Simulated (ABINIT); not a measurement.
# Quasiparticle gap of SnS2 (Berndtite-2T) in ABINIT

Wanted: ground state, empty states, screening and self-energy for SnS2 (Berndtite-2T).

Main program and level: ABINIT 10.8.3; PBE and many-body steps on it, plane waves.

The database entry behind the starting cell differs from later determinations by our own check (c about 0.5 % short), so it need not match the best structure at ambient conditions.

## Step 1: The starting structure

The structure is trigonal, space group P-3m1 (No. 164). The conventional cell has a = 3.639 Å, b = 3.639 Å, c = 5.868 Å, α = 90.00°, β = 90.00°, γ = 120.00°. Sn has 6 S at 2.56 Å nearest. Nearest to S lie 3 Sn at 2.56 Å. Farther neighbours and most contacts between anions are not listed.

Structure file:

```cif
data_structure
_symmetry_space_group_name_H-M 'P 1'
_symmetry_Int_Tables_number 1
_cell_length_a 3.6390
_cell_length_b 3.6390
_cell_length_c 5.8680
_cell_angle_alpha 90.000
_cell_angle_beta 90.000
_cell_angle_gamma 120.000
_cell_volume 67.30
loop_
_atom_site_label
_atom_site_type_symbol
_atom_site_fract_x
_atom_site_fract_y
_atom_site_fract_z
_atom_site_occupancy
Sn1 Sn 0.00000 0.00000 0.00000 1
S2 S 0.33333 0.66667 0.25000 1
S3 S 0.66667 0.33333 0.75000 1
```

The cell and positions come from the Crystallography Open Database and are kept as given unless a step says otherwise.

## Step 2: Ground state

This step: ABINIT 10.8.3; DFT, PBE, plane waves, norm-conserving pseudopotentials.

The ground-state density comes first.

Input file run.abi:

```
acell 3*1.0 Angstrom
rprim 
  3.639000000016 -0.000000000004 0.000000000000
  -1.819500000005 3.151466444388 0.000000000000
  0.000000000000 0.000000000000 5.868000000000
ntypat 2
znucl 50 16
natom 3
typat 1 2 2
xred 
  0.000000000000 0.000000000000 0.000000000000
  0.333333333333 0.666666666667 0.250000000000
  0.666666666667 0.333333333333 0.750000000000
pp_dirpath "pseudos"
pseudos "Sn.upf, S.upf"
ecut 38
ngkpt 6 6 4
nshiftk 1
shiftk 0 0 0
kptopt 1
chksymbreak 0
nband 22
occopt 1
tolvrs 1e-10
nstep 60
prtwf 0
optforces 0
optstress 0
indata_prefix "in"
outdata_prefix "out"
tmpdata_prefix "tmp"
```

Command:

```
$ OMP_NUM_THREADS=1 mpirun -n 8 abinit run.abi > log
```

Numbers of over 12 decimals in the logs are rounded to 6 here.

What it wrote:

```text
.Version 10.8.3 of ABINIT. v10.8.2 released Aug 2026.

 Symmetries : space group P-3 m 1 (#164); Bravais hP (primitive hexag.)
================================================================================
 Values of the parameters that define the memory need of the present run
     intxc =       0    ionmov =       0      iscf =       7    lmnmax =       6
     lnmax =       6     mgfft =      64  mpssoang =       3    mqgrid =    3078
     natom =       3  nloc_mem =       1    nspden =       1   nspinor =       1
    nsppol =       1      nsym =      12    n1xccc =    2501    ntypat =       2
    occopt =       1   xclevel =       2
-    mband =          22        mffmem =           1         mkmem =           3
       mpw =        5137          nfft =      102400          nkpt =          24
================================================================================
  Rough estimation (10% accuracy) of disk space for files :
================================================================================

--------------------------------------------------------------------------------
------------- Echo of variables that govern the present computation ------------
--------------------------------------------------------------------------------
 -outvars: echo values of preprocessed input variables --------
            acell      1.8897261259E+00  1.8897261259E+00  1.8897261259E+00 Bohr

      chksymbreak           0
             ecut      3.80000000E+01 Hartree
-          fftalg         312

              ixc     -101130
              kpt      0.00000000E+00  0.00000000E+00  0.00000000E+00
                       1.66666667E-01  0.00000000E+00  0.00000000E+00
                       3.33333333E-01  0.00000000E+00  0.00000000E+00
                       5.00000000E-01  0.00000000E+00  0.00000000E+00
                       1.66666667E-01  1.66666667E-01  0.00000000E+00
                       3.33333333E-01  1.66666667E-01  0.00000000E+00
                       3.33333333E-01  3.33333333E-01  0.00000000E+00
                       0.00000000E+00  0.00000000E+00  2.50000000E-01
                       1.66666667E-01  0.00000000E+00  2.50000000E-01
   [... 13 further rows ...]
                       3.33333333E-01  1.66666667E-01  5.00000000E-01
                       3.33333333E-01  3.33333333E-01  5.00000000E-01
         kptrlatt        6    0    0      0    6    0      0    0    4
          kptrlen      4.12602802E+01
P           mkmem           3
            natom           3
            nband          22
            ngfft          40      40      64
             nkpt          24
            nstep          60
             nsym          12
           ntypat           2
              occ      2.000000  2.000000  2.000000  2.000000  2.000000  2.000000
                       2.000000  2.000000  2.000000  2.000000  2.000000  2.000000
                       2.000000  2.000000  2.000000  2.000000  2.000000  0.000000
                       0.000000  0.000000  0.000000  0.000000
        optforces           0
        optstress           0
            prtwf           0
            rprim      3.6390000000E+00 -4.0000000000E-12  0.0000000000E+00
[...]
spgroup         164

           tolvrs      1.00000000E-10

             xred      0.0000000000E+00  0.0000000000E+00  0.0000000000E+00
[...]
znucl       50.00000   16.00000

================================================================================

 chkinp: Checking input parameters for consistency.

================================================================================
== DATASET  1 ==================================================================
-   mpi_nproc: 8, omp_nthreads: 1 (-1 if OMP is not activated)

--- !DatasetInfo
iteration_state: {dtset: 1, }
dimensions: {natom: 3, nkpt: 24, mband: 22, nsppol: 1, nspinor: 1, nspden: 1, mpw: 5137, }
cutoff_energies: {ecut:  38.0, pawecutdg:  -1.0, }
electrons: {nelect:   3.40000000E+01, charge:   0.00000000E+00, occopt:   1.00000000E+00, tsmear:   1.00000000E-02, }

 Real(R)+Recip(G) space primitive vectors, cartesian coordinates (Bohr,Bohr^-1):
 R(1)=  6.8767134  0.0000000  0.0000000  G(1)=  0.1454183  0.0839573  0.0000000
 R(2)= -3.4383567  5.9554085  0.0000000  G(2)=  0.0000000  0.1679146  0.0000000
 R(3)=  0.0000000  0.0000000 11.0889129  G(3)=  0.0000000  0.0000000  0.0901802
 Unit cell volume ucvol=  4.5413131E+02 bohr^3
 Angles (23,13,12)=  9.00000000E+01  9.00000000E+01  1.20000000E+02 degrees

 getcut: wavevector=  0.0000  0.0000  0.0000  ngfft=  40  40  64
         ecut(hartree)=     38.000   => boxcut(ratio)=   2.07986

--- Pseudopotential description ------------------------------------------------
- Sn Generated using ONCVPSP code by D. R. Hamann
- 50.00000  22.00000  171031                  znucl, zion, pspdat
12 -101130 2 -1 1628                          pspcod,pspxc,lmax,lloc,mmax
     nproj     2     2     2
  pspatm : epsatm=   27.31087254
         --- l  ekb(1:nproj) -->
[...]
pspatm: atomic psp has been read  and splines computed

- S Generated using ONCVPSP code by D. R. Hamann
- 16.00000   6.00000  220131                  znucl, zion, pspdat
12 -101130 2 -1 1148                          pspcod,pspxc,lmax,lloc,mmax
     nproj     2     2     2
  pspatm : epsatm=    9.04179067
         --- l  ekb(1:nproj) -->
[...]
pspatm: atomic psp has been read  and splines computed

   1.54341143E+03                                ecore*ucvol(ha*bohr**3)
--------------------------------------------------------------------------------

_setup2: Arith. and geom. avg. npw (full set) are    5081.979    5081.955

================================================================================

--- !BeginCycle
iteration_state: {dtset: 1, }
solver: {iscf: 7, nstep: 60, nline: 4, wfoptalg: 0, }
tolerances: {tolvrs: 1.00E-10, }

     iter   Etot(hartree)      deltaE(h)  residm     vres2
 ETOT  1  -243.09559311111    -2.431E+02 3.135E-01 3.177E+02
 ETOT  2  -243.60106327769    -5.055E-01 2.625E-02 7.136E+01
 ETOT  3  -243.60848805331    -7.425E-03 1.358E-03 1.043E+00
 ETOT  4  -243.60855141526    -6.336E-05 9.479E-04 7.128E-02
 ETOT  5  -243.60855426352    -2.848E-06 2.441E-03 2.018E-02
 ETOT  6  -243.60855780929    -3.546E-06 7.757E-04 3.293E-03
 ETOT  7  -243.60855805948    -2.502E-07 1.059E-03 6.558E-05
 ETOT  8  -243.60855806143    -1.950E-09 2.027E-04 2.770E-05
 ETOT  9  -243.60855806284    -1.411E-09 2.233E-04 8.675E-08
 ETOT 10  -243.60855806286    -1.791E-11 5.654E-05 2.955E-09
 ETOT 11  -243.60855806287    -1.012E-11 4.035E-05 5.027E-11

 At SCF step   11       vres2   =  5.03E-11 < tolvrs=  1.00E-10 =>converged.

--- !ResultsGS
iteration_state: {dtset: 1, }
comment   : Summary of ground state results
lattice_vectors:
- [  6.8767134,  -0.0000000,   0.0000000, ]
- [ -3.4383567,   5.9554085,   0.0000000, ]
- [  0.0000000,   0.0000000,  11.0889129, ]
lattice_lengths: [   6.87671,    6.87671,   11.08891, ]
lattice_angles: [ 90.000,  90.000, 120.000, ] # degrees, (23, 13, 12)
lattice_volume:   4.5413131E+02
convergence: {deltae: -1.012E-11, res2:  5.027E-11, residm:  4.035E-05, diffor:  0.000E+00, }
etotal    :  -2.43608558E+02
entropy   :   0.00000000E+00
fermie    :   1.78658555E-01
cartesian_stress_tensor: null
pressure_GPa: null
xred      :
- [  0.0000E+00,   0.0000E+00,   0.0000E+00, Sn]
- [  3.3333E-01,   6.6667E-01,   2.5000E-01,  S]
- [  6.6667E-01,   3.3333E-01,   7.5000E-01,  S]
cartesian_forces: null
force_length_stats: {min: null, max: null, mean: null, }

 Integrated electronic density in atomic spheres:
 ------------------------------------------------
 Atom  Sphere_radius  Integrated_density
[...]
2        2.00000          3.88071447
    3        2.00000          3.88071447
================================================================================

 ----iterations are completed or convergence reached----

 Mean square residual over all n,k,spin=   19.239E-08; max=  40.351E-06
 reduced coordinates (array xred) for    3 atoms
       0.000000000000      0.000000000000      0.000000000000
       0.333333333333      0.666666666667      0.250000000000
       0.666666666667      0.333333333333      0.750000000000
 rms dE/dt=  0.0000E+00; max dE/dt=  0.0000E+00; dE/dt below (all hartree)
    1       0.000000000000      0.000000000000      0.000000000000
    2       0.000000000000      0.000000000000      0.000000000000
    3       0.000000000000      0.000000000000      0.000000000000

 cartesian coordinates (angstrom) at end:
    1      0.000000     0.000000     0.000000
    2      2e-12     2.100978     1.467000
    3      1.819500     1.050489     4.401000
 length scales=  1.889726125908  1.889726125908  1.889726125908 bohr
              =  1.000000000000  1.000000000000  1.000000000000 angstroms
 prteigrs : about to open file out_EIG
 Fermi (or HOMO) energy (hartree) =   0.17866   Average Vxc (hartree)=  -0.36254
 Eigenvalues (hartree) for nkpt=  24  k points:
 kpt#   1, nband= 22, wtk=  0.00694, kpt=  0.0000  0.0000  0.0000 (reduced coord)
  -4.56227   -2.93695   -2.93695   -2.93674   -0.59303   -0.59303   -0.59136   -0.59033
  -0.59033   -0.33160   -0.25474   -0.02983    0.15448    0.15448    0.16447    0.16447
   0.17866    0.25094    0.31295    0.37835    0.37835    0.50567
 prteigrs : prtvol=0 or 1, do not print more k-points.

--- !EnergyTerms
iteration_state     : {dtset: 1, }
comment             : Components of total free energy in Hartree
kinetic             :  8.49631879965579E+01
hartree             :  1.00382262261012E+02
xc                  : -3.33464999965452E+01
Ewald energy        : -1.11605022302957E+02
psp_core            :  3.39860163981790E+00
local_psp           : -2.84323258713377E+02
non_local_psp       : -3.07782894738021E+00
total_energy        : -2.43608558062872E+02
total_energy_eV     : -6.62892656627530E+03
band_energy         : -3.27414052658095E+01

== END DATASET(S) ==============================================================
================================================================================

 -outvars: echo values of variables after computation  --------
           etotal     -2.4360855806E+02
            nband          22
             nkpt          24
          spgroup         164
 [... the other variables as echoed above ...]

 Calculation completed.
```

The job ended after 14 s (8 MPI ranks of AMD EPYC 7B13 (Zen 3), shared host; peak memory 0.72 GiB).

Numbers from this step:

* total energy: -6628.9266 eV
* gap: 1.461 eV
* k of the valence top: 0, 0, 0
* k of the conduction bottom: 0.5, 0, 0.25
* least direct gap: 1.946 eV

The gap is indirect, with the least direct gap 0.49 eV higher.

(Continued in part 2 of 3.)

[Paths, hosts, dates, memory and timing lines, banners, echoed tables and standing remarks are left out of the program output.]

[Logs are printed without paths, hosts, clocks, repeated set-up lines and the standing remarks that a program may print on its own settings, such as how far it seeks lower states.]

[Runs of the session that timed out or met a known fault of the program may be left out.]

[Hosts, paths, dates, database ids (printed as entryN), source tags and the programs' standing remarks are cut or masked in the printed files.]

[G0W0 gaps are taken among the corrected bands and points alone; a level outside them can change the order at an edge.]

[Where the unnamed code stands beside ABINIT at settings called matched, ABINIT's density can come from a denser mesh and the files from another edition; pairs whose starting gaps differed by over 0.03 eV were left out, so agreement reads better than it is.]
